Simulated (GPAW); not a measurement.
# Core-hole calculation of the Li K edge in LiMoO2 (R-3m), part 2 of 3

What does one-electron theory with a core hole give for the Li K edge of LiMoO2 (R-3m)?

GPAW 26.7.0; X-ray absorption from dipole matrix elements to empty bands, plane-wave PAW LDA.

So far. Step 2 (The field without a hole): The mesh shows no gap, so the system is treated as a metal and the core electron is put at the Fermi level (neutral cell). Step 3 (Spectrum without a core hole, Li atom 4): Main maxima below 24 eV (height): 3.3 eV (0.47), 13.1 eV (2.09) and 15.5 eV (2.45). A K edge sees empty p states on the absorber.

## Step 5: Spectrum with XCH, Li atom 4

The holes are 6.8 Å apart. In GPAW the data set carries the hole's charge, so charge=0 means a charged cell and charge=-1 a neutral one. The excited electron is kept in the cell, where it fills the lowest empty states and screens the hole. After the field has converged, empty bands are computed with the density fixed and the dipole matrix elements are summed.

xas.py reads:

```python
import numpy as np
from ase import Atoms
from ase.parallel import parprint, paropen
from gpaw import GPAW, PW, FermiDirac, Mixer, MixerDif, setup_paths
from gpaw.test import gen
setup_paths.insert(0, '.')
gen('Li', name='fch1s', xcname='LDA', corehole=(1, 0, 1), write_xml=True)
from gpaw.mpi import world
world.barrier()

atoms = Atoms('Mo7O14Li7',
    cell=[[4.15390524, -0.79941944, -5.34983415],
     [-2.76927016, -3.19767774, -5.34983415],
     [-1.38463508, 3.99709718, -5.34983415]],
    scaled_positions=[[0, 0, 0],
     [0.14285714, 0.57142857, 0.28571429],
     [0.57142857, 0.28571429, 0.14285714],
     [0.28571429, 0.14285714, 0.57142857],
     [0.71428571, 0.85714286, 0.42857143],
     [0.42857143, 0.71428571, 0.85714286],
     [0.85714286, 0.42857143, 0.71428571],
     [0.24639321, 0.24639321, 0.24639321],
     [0.38925035, 0.81782178, 0.5321075],
     [0.81782178, 0.5321075, 0.38925035],
     [0.5321075, 0.38925035, 0.81782178],
     [0.96067892, 0.10353607, 0.67496464],
     [0.67496464, 0.96067892, 0.10353607],
     [0.10353607, 0.67496464, 0.96067892],
     [0.75360679, 0.75360679, 0.75360679],
     [0.89646393, 0.32503536, 0.03932108],
     [0.32503536, 0.03932108, 0.89646393],
     [0.03932108, 0.89646393, 0.32503536],
     [0.4678925, 0.61074965, 0.18217822],
     [0.18217822, 0.4678925, 0.61074965],
     [0.61074965, 0.18217822, 0.4678925],
     [0.5, 0.5, 0.5],
     [0.64285714, 0.07142857, 0.78571429],
     [0.07142857, 0.78571429, 0.64285714],
     [0.78571429, 0.64285714, 0.07142857],
     [0.21428571, 0.35714286, 0.92857143],
     [0.92857143, 0.21428571, 0.35714286],
     [0.35714286, 0.92857143, 0.21428571]],
    pbc=True)
atoms.calc = calc = GPAW(legacy_gpaw=True, mode=PW(500), xc='LDA', setups={21: 'fch1s'},
    kpts={'size': (4, 4, 4), 'gamma': True}, occupations=FermiDirac(0.1),
    charge=-1, mixer=Mixer(0.1, 5, 50), maxiter=150,
    convergence={'density': 0.0001}, txt='scf.txt')
energy = atoms.get_potential_energy() + calc.get_reference_energy()
ef = calc.get_fermi_level()
out = dict(energy=energy, fermi=ef, forces=atoms.get_forces().tolist())
parprint(f'all-electron energy {energy:.4f} eV, Fermi level {ef:.4f} eV')
ev = np.array([[calc.get_eigenvalues(k, s) for k in range(len(calc.get_ibz_k_points()))] for s in range(calc.get_number_of_spins())])
out['homo'], out['lumo'], out['counts'] = ev[ev < ef].max(), ev[ev > ef].min(), sorted(set((ev < ef).sum((0, 2)).tolist()))
out['filled'] = (ev[:, 0] < ef).sum(1).tolist()

from ase.units import Ha
from gpaw.xas import dipole_matrix_elements
nb = int(calc.get_number_of_electrons() / 2) + 186
top, nb = nb, nb + 8 + nb // 12
nscf = calc.fixed_density(kpts={'size': (5, 5, 5), 'gamma': True}, nbands=nb,
    convergence={'bands': top, 'eigenstates': 1e-5}, maxiter=60, txt='nscf.txt')
cell = atoms.cell.array
ops = [cell.T @ U.T @ np.linalg.inv(cell.T) for U in nscf.wfs.kd.symmetry.op_scc]
E = np.arange(-6, 34, 0.1)
fwhm = np.interp(E, [4, 25], [0.9, 3.5])
Y, X, zero, highest = 0, 0, 1e9, 1e9
for spin in range(nscf.get_number_of_spins()):
    wfs = nscf.wfs
    A = dipole_matrix_elements(wfs.setups[21])
    eps = np.zeros((wfs.kd.nibzkpts, nb))
    d = np.zeros((3, A.shape[1], wfs.kd.nibzkpts, nb), complex)
    for kpt in wfs.kpt_u:
        if kpt.s == spin and 21 in kpt.P_ani:
            eps[kpt.k] = kpt.eps_n * Ha
            d[:, :, kpt.k] = (kpt.weight * wfs.nspins / 2) ** 0.5 * np.inner(A, kpt.P_ani[21])
    world.sum(eps)
    world.sum(d)
    T = np.einsum('amkn,bmkn->abkn', d, d.conj()).real
    T = sum(np.einsum('ai,ijkn,bj->abkn', R, T, R) for R in ops) / len(ops)
    empty = eps > ef
    zero, highest = min(zero, eps[empty].min()), min(highest, eps[:, top - 1].min())
    lines = [(eps, T, empty)] if spin == 0 else lines + [(eps, T, empty)]
for eps, T, empty in lines:
    f = np.einsum('aakn->akn', T).reshape(3, -1)
    x = eps.ravel() - zero
    w = np.interp(x, E, fwhm) / 2.35482
    g = np.exp(-0.5 * ((E[:, None] - x) / w) ** 2) / (w * (2 * np.pi) ** 0.5)
    Y = Y + (f * empty.ravel()) @ g.T
    X = X + (f * ~empty.ravel()) @ g.T
out.update(E=E.round(2).tolist(), xas=Y.tolist(), xes=X.tolist(), zero=zero, valid=highest - zero, nk=len(eps), nb=nb)
for i in range(0, len(E), 10):
    parprint(f'{E[i]:7.2f}', *(f'{v:10.3e}' for v in Y[:, i]))
import json
with paropen('out.json', 'w') as f:
    json.dump(out, f)
```

Run with:

```
$ OMP_NUM_THREADS=1 mpirun -n 4 gpaw python xas.py
```

Numbers of over 12 decimals in the logs are rounded to 6 here.

The log of the run:

```text
Input parameters:
  charge: -1
  convergence: {density: 0.0001}
  kpts: {gamma: True,
         size: (4, 4, 4)}
  maxiter: 150
  mixer: {backend: pulay,
          beta: 0.1,
          method: separate,
          nmaxold: 5,
          weight: 50}
  mode: {ecut: 500.0,
         name: pw}
  occupations: {fixmagmom: False,
                name: fermi-dirac,
                width: 0.1}
  setups: {21: fch1s}

Initialize ...

[... PAW data sets ...]

Reference energy: -799859.277193  # eV

Spin-paired calculation

[... convergence settings ...]
Symmetries present (total): 2
  [... symmetry matrices ...]

64 k-points: 4 x 4 x 4 Monkhorst-Pack grid + [1/8,1/8,1/8]
36 k-points in the irreducible part of the Brillouin zone
       k-points in crystal coordinates                weights
   0:     0.00000000    0.00000000    0.00000000          1/64
   1:     0.00000000    0.00000000    0.25000000          2/64
   2:     0.00000000    0.00000000    0.50000000          1/64
   3:     0.00000000    0.25000000   -0.25000000          2/64
   4:     0.00000000    0.25000000    0.00000000          2/64
   5:     0.00000000    0.25000000    0.25000000          2/64
   6:     0.00000000    0.25000000    0.50000000          2/64
   7:     0.00000000    0.50000000    0.00000000          1/64
   8:     0.00000000    0.50000000    0.25000000          2/64
   9:     0.00000000    0.50000000    0.50000000          1/64
          ...
  35:     0.50000000    0.50000000    0.50000000          1/64

Wave functions: Plane wave expansion
  Cutoff energy: 500.000 eV
  Number of coefficients (min, max): 6272, 6338
  Pulay-stress correction: 0.000000 eV/Ang^3 (de/decut=0.000000)
  Using FFTW library
  Wavefunction extrapolation:
    Improved wavefunction reuse through dual PAW basis

Occupation numbers: Fermi-Dirac:
  width: 0.1000  # eV

Eigensolver
   Davidson(niter=2)

Densities:
  Coarse grid: 36*36*36 grid
  Fine grid: 72*72*72 grid
  Total Charge: 0.000000

Density mixing:
  Method: separate
  Backend: pulay
  Linear mixing parameter: 0.1
  old densities: 5
  Width of damping distribution: 1.1
  Damping of long wavelength oscillations: 50

[... Hamiltonian set-up ...]
Number of atoms: 28
Number of atomic orbitals: 175
Number of bands in calculation: 118
Number of valence electrons: 190
Bands to converge: occupied

... initialized

Initializing position-dependent things.

Density initialized from atomic densities
Creating initial wave functions:
  118 bands from LCAO basis set

               Mo

               O
                Mo
                 O
            Mo    Mo
              Li    Li
        OLi    Oi    OLi
          O     O      O
           Li    Li
            OMo   OMo
              O
               Mo
               O

Atomic positions and initial magnetic moments

Positions:
   0 Mo     0.000000    0.000000    0.000000    ( 0.0000,  0.0000,  0.0000)
   1 Mo    -1.384635   -0.799419   -5.349834    ( 0.0000,  0.0000,  0.0000)
   2 Mo     1.384635   -0.799419   -5.349834    ( 0.0000,  0.0000,  0.0000)
   3 Mo     0.000000    1.598839   -5.349834    ( 0.0000,  0.0000,  0.0000)
   4 Mo    -0.000000   -1.598839  -10.699668    ( 0.0000,  0.0000,  0.0000)
   5 Mo    -1.384635    0.799419  -10.699668    ( 0.0000,  0.0000,  0.0000)
   6 Mo     1.384635    0.799419  -10.699668    ( 0.0000,  0.0000,  0.0000)
[...]
25 Li    -1.384635    2.398258   -8.024751    ( 0.0000,  0.0000,  0.0000)
  26 Li     2.769270    0.000000   -8.024751    ( 0.0000,  0.0000,  0.0000)
  27 Li    -1.384635   -2.398258   -8.024751    ( 0.0000,  0.0000,  0.0000)

Unit cell:
           periodic     x           y           z      points  spacing
  1. axis:    yes    4.153905   -0.799419   -5.349834    36     0.1639
  2. axis:    yes   -2.769270   -3.197678   -5.349834    36     0.1639
  3. axis:    yes   -1.384635    3.997097   -5.349834    36     0.1639

  Lengths:   6.820170   6.820170   6.820170
  Angles:   64.978588  64.978588  64.978588

Effective grid spacing dv^(1/3) = 0.1747

iter:   1  -281.415496
iter:   2  -260.169324   -0.45  -1.02
iter:   3  -246.246233   -0.09  -1.16
iter:   4  -246.444860   -1.08  -1.44
iter:   5  -247.275408   -1.23  -1.50
iter:   6  -246.740984   -0.89  -1.66
iter:   7  -246.352290   -2.19  -1.94
iter:   8  -246.004726   -2.28  -2.05
iter:   9  -245.991082   -3.12  -2.52
iter:  10  -245.979034c  -2.98  -2.72
iter:  11  -245.979585c  -3.95  -3.32
iter:  12  -245.979088c  -4.85  -3.35
iter:  13  -245.979056c  -5.51  -3.45
iter:  14  -245.979257c  -4.90  -3.66
iter:  15  -245.979013c  -5.58  -3.71
iter:  16  -245.979033c  -6.43  -3.90
iter:  17  -245.979022c  -7.06  -4.18c
iter:  18  -245.979021c  -7.39  -4.28c
iter:  19  -245.979019c  -7.50c -4.50c

Converged after 19 iterations.

Dipole moment: (-0.000000, -0.000000, 0.000000) |e|*Ang

Energy contributions relative to reference atoms: (reference = -799859.277193)

Kinetic:        +25.062659
Potential:      -59.794380
External:        +0.000000
XC:            -208.588158
Entropy (-ST):   -0.238288
Local:           -2.539996
SIC:             +0.000000
--------------------------
Free energy:   -246.098163
Extrapolated:  -245.979019

Showing only first 2 kpts
 Kpt  Band  Eigenvalues  Occupancy
  0    93     10.04454    0.97665
  0    94     10.07729    0.81505
  0    95     10.07741    0.81445
  0    96     10.08213    0.79179

  1    93      9.44701    1.99469
  1    94      9.52224    1.98877
  1    95      9.60868    1.97354
[...]
Fermi level: 10.03987

No gap
No difference between direct/indirect transitions

Forces in eV/Ang:
  0 Mo    0.00000    0.00000    0.00000
  1 Mo    0.10812   -0.31009    0.37039
  2 Mo    0.21450    0.24865    0.37047
  3 Mo   -0.32257    0.06145    0.37042
  4 Mo    0.32257   -0.06145   -0.37042
  5 Mo   -0.21450   -0.24865   -0.37047
  6 Mo   -0.10812    0.31009   -0.37039
[...]
25 Li   -0.13504    0.24033   -0.00001
 26 Li    0.27565   -0.00322   -0.00000
 27 Li   -0.14061   -0.23710   -0.00001
Scalar-relativistic atomic LDA calculation for Li (Lithium, Z=3)
Core hole in 1s state (1s occupation: 1.0)
300 radial gridpoints.
|------------------------------------------------|
|------------------------------------------------|
[... the atom generator's iteration count ...]

Energy contributions:
-------------------------
Kinetic:       +4.802428
XC:            -0.868730
Potential:     -8.792701
-------------------------
Total:         -4.859003

state      eigenvalue         ekin         rmax
-----------------------------------------------
1s^1.0 :    -3.111117     4.172383        0.342
2s^1.0 :    -0.451969     0.630045        2.146
2p^0.0 :    -0.373048     0.566752        1.896
-----------------------------------------------
(units: Bohr and Hartree)

Generating PAW setup
Kinetic energy of the core from tauc = 4.172937
Cutoffs:
rc(s)=2.000
rc(p)=2.000
rc(d)=2.000
rc(vbar)=1.800
rc(comp)=2.000
rc(nct)=2.000

Kinetic energy of the core states: 4.172383
Charge: 1.0
Core electrons: 1.0
Valence electrons: 1.0
Pseudo-core charge: 0.040575
Shape function alpha=2.500
Pseudo-electron charge 1.068451
state    eigenvalue         norm
--------------------------------
2s(1) :    -0.451969     1.027876
*s    :     0.548031
2p(0) :    -0.373048     0.945113
*p    :     0.626952
*d    :     0.000000
--------------------------------

Diagonalizing with gridspacing h=0.050

state   all-electron     PAW
-------------------------------
2s:      -0.451969    -0.451984
2p:      -0.373048    -0.373160
*d:                   -0.093511
*f:                   -0.020693
-------------------------------
all-electron energy -800105.2562 eV, Fermi level 10.0399 eV
[...]
31.00  1.513e-03  1.513e-03  8.539e-04
  32.00  1.309e-03  1.309e-03  7.969e-04
  33.00  1.070e-03  1.070e-03  8.263e-04
```

Wall time 22 min (4 MPI ranks of Arm Neoverse V2, shared host); peak memory 1.4 GiB; 88 min of CPU time.

The Li K spectrum, Li atom 4, excited-electron core hole (neutral cell) (energy from the lowest empty level; intensity scaled to a mean of 1 over the first 20 eV; polarised curves are means over the symmetry-equivalent atoms):

| E (eV) | isotropic | ε ⊥ c | ε ∥ c |
| --- | --- | --- | --- |
| -2.0 | 0.00 | 0.00 | 0.00 |
| -1.5 | 0.00 | 0.00 | 0.00 |
| -1.0 | 0.00 | 0.00 | 0.00 |
| -0.5 | 0.01 | 0.01 | 0.01 |
| 0.0 | 0.03 | 0.03 | 0.03 |
| 0.5 | 0.05 | 0.06 | 0.04 |
| 1.0 | 0.06 | 0.07 | 0.05 |
| 1.5 | 0.14 | 0.13 | 0.15 |
| 2.0 | 0.59 | 0.58 | 0.61 |
| 2.5 | 1.23 | 1.34 | 1.01 |
| 3.0 | 1.08 | 1.23 | 0.77 |
| 3.5 | 0.46 | 0.51 | 0.36 |
| 4.0 | 0.18 | 0.16 | 0.21 |
| 4.5 | 0.35 | 0.36 | 0.33 |
| 5.0 | 1.16 | 1.46 | 0.55 |
| 5.5 | 2.26 | 2.90 | 0.97 |
| 6.0 | 2.91 | 3.50 | 1.71 |
| 6.5 | 3.05 | 3.38 | 2.38 |
| 7.0 | 3.03 | 2.95 | 3.19 |
| 7.5 | 3.17 | 2.50 | 4.52 |
| 8.0 | 3.00 | 1.92 | 5.16 |
| 8.5 | 2.26 | 1.24 | 4.30 |
| 9.0 | 1.46 | 0.78 | 2.82 |
| 9.5 | 1.01 | 0.67 | 1.68 |
| 10.0 | 0.87 | 0.79 | 1.04 |
| 10.5 | 0.86 | 0.94 | 0.71 |
| 11.0 | 0.90 | 1.07 | 0.55 |
| 11.5 | 0.99 | 1.27 | 0.44 |
| 12.0 | 1.11 | 1.50 | 0.35 |
| 12.5 | 1.15 | 1.60 | 0.27 |
| 13.0 | 1.06 | 1.48 | 0.22 |
| 13.5 | 0.88 | 1.22 | 0.20 |
| 14.0 | 0.69 | 0.93 | 0.21 |
| 14.5 | 0.52 | 0.66 | 0.25 |
| 15.0 | 0.40 | 0.45 | 0.31 |
| 15.5 | 0.33 | 0.31 | 0.37 |
| 16.0 | 0.29 | 0.24 | 0.40 |
| 16.5 | 0.28 | 0.21 | 0.41 |
| 17.0 | 0.27 | 0.21 | 0.39 |
| 17.5 | 0.28 | 0.22 | 0.39 |
| 18.0 | 0.29 | 0.23 | 0.41 |
| 18.5 | 0.31 | 0.24 | 0.46 |
| 19.0 | 0.34 | 0.25 | 0.52 |
| 19.5 | 0.36 | 0.25 | 0.57 |
| 20.0 | 0.36 | 0.25 | 0.58 |
| 20.5 | 0.35 | 0.25 | 0.56 |
| 21.0 | 0.33 | 0.25 | 0.51 |
| 21.5 | 0.31 | 0.25 | 0.44 |
| 22.0 | 0.30 | 0.25 | 0.39 |
| 22.5 | 0.29 | 0.25 | 0.36 |
| 23.0 | 0.28 | 0.25 | 0.34 |
| 23.5 | 0.28 | 0.25 | 0.34 |
| 24.0 | 0.29 | 0.26 | 0.34 |
| 24.5 | 0.29 | 0.27 | 0.34 |
| 25.0 | 0.31 | 0.30 | 0.33 |
| 25.5 | 0.33 | 0.33 | 0.32 |
| 26.0 | 0.35 | 0.37 | 0.32 |
| 26.5 | 0.38 | 0.41 | 0.31 |
| 27.0 | 0.41 | 0.45 | 0.31 |
| 27.5 | 0.43 | 0.49 | 0.32 |
| 28.0 | 0.45 | 0.51 | 0.32 |
| 28.5 | 0.46 | 0.53 | 0.33 |
| 29.0 | 0.46 | 0.53 | 0.33 |
| 29.5 | 0.46 | 0.53 | 0.32 |
| 30.0 | 0.45 | 0.52 | 0.31 |
| 30.5 | 0.44 | 0.51 | 0.29 |
| 31.0 | 0.42 | 0.49 | 0.28 |
| 31.5 | 0.39 | 0.46 | 0.26 |
| 32.0 | 0.37 | 0.42 | 0.26 |

Main maxima below 24 eV (height): 2.7 eV (1.29), 7.6 eV (3.18), 12.4 eV (1.16) and 19.9 eV (0.36). 

The total-energy difference is 56.86 eV. One term is added: -3.34 eV, since the hole is spin-paired here and a spin-polarised one costs that much less in the free atom (computed apart). The photon energy is then 53.52 eV. The tabulated edge of the element is 54.7 eV. The functional leaves an error in such absolute values: in the free atom LDA prices this hole 1.0 eV below PBE (computed apart), and PBE is itself good to a few eV.

[end of part 2 of 3]

[Banner, clock and machine lines of the logs are left out without a mark of their own.]

[Logs are printed without paths, hosts, clocks, repeated set-up lines and the standing remarks that a program may print on its own settings, such as how far it seeks lower states.]

[Hosts, paths, dates, database ids (printed as entryN), source tags and the programs' standing remarks are cut or masked in the printed files.]

[Lists of maxima count a maximum above −3 eV only where it reaches 4 % of the highest in the window and stands out from its surroundings by 2 % of it (1.5 % where it reaches 55 %); shoulders and weaker maxima are passed over, and of the rest the first, up to two pre-edge ones and the few strongest are named.]
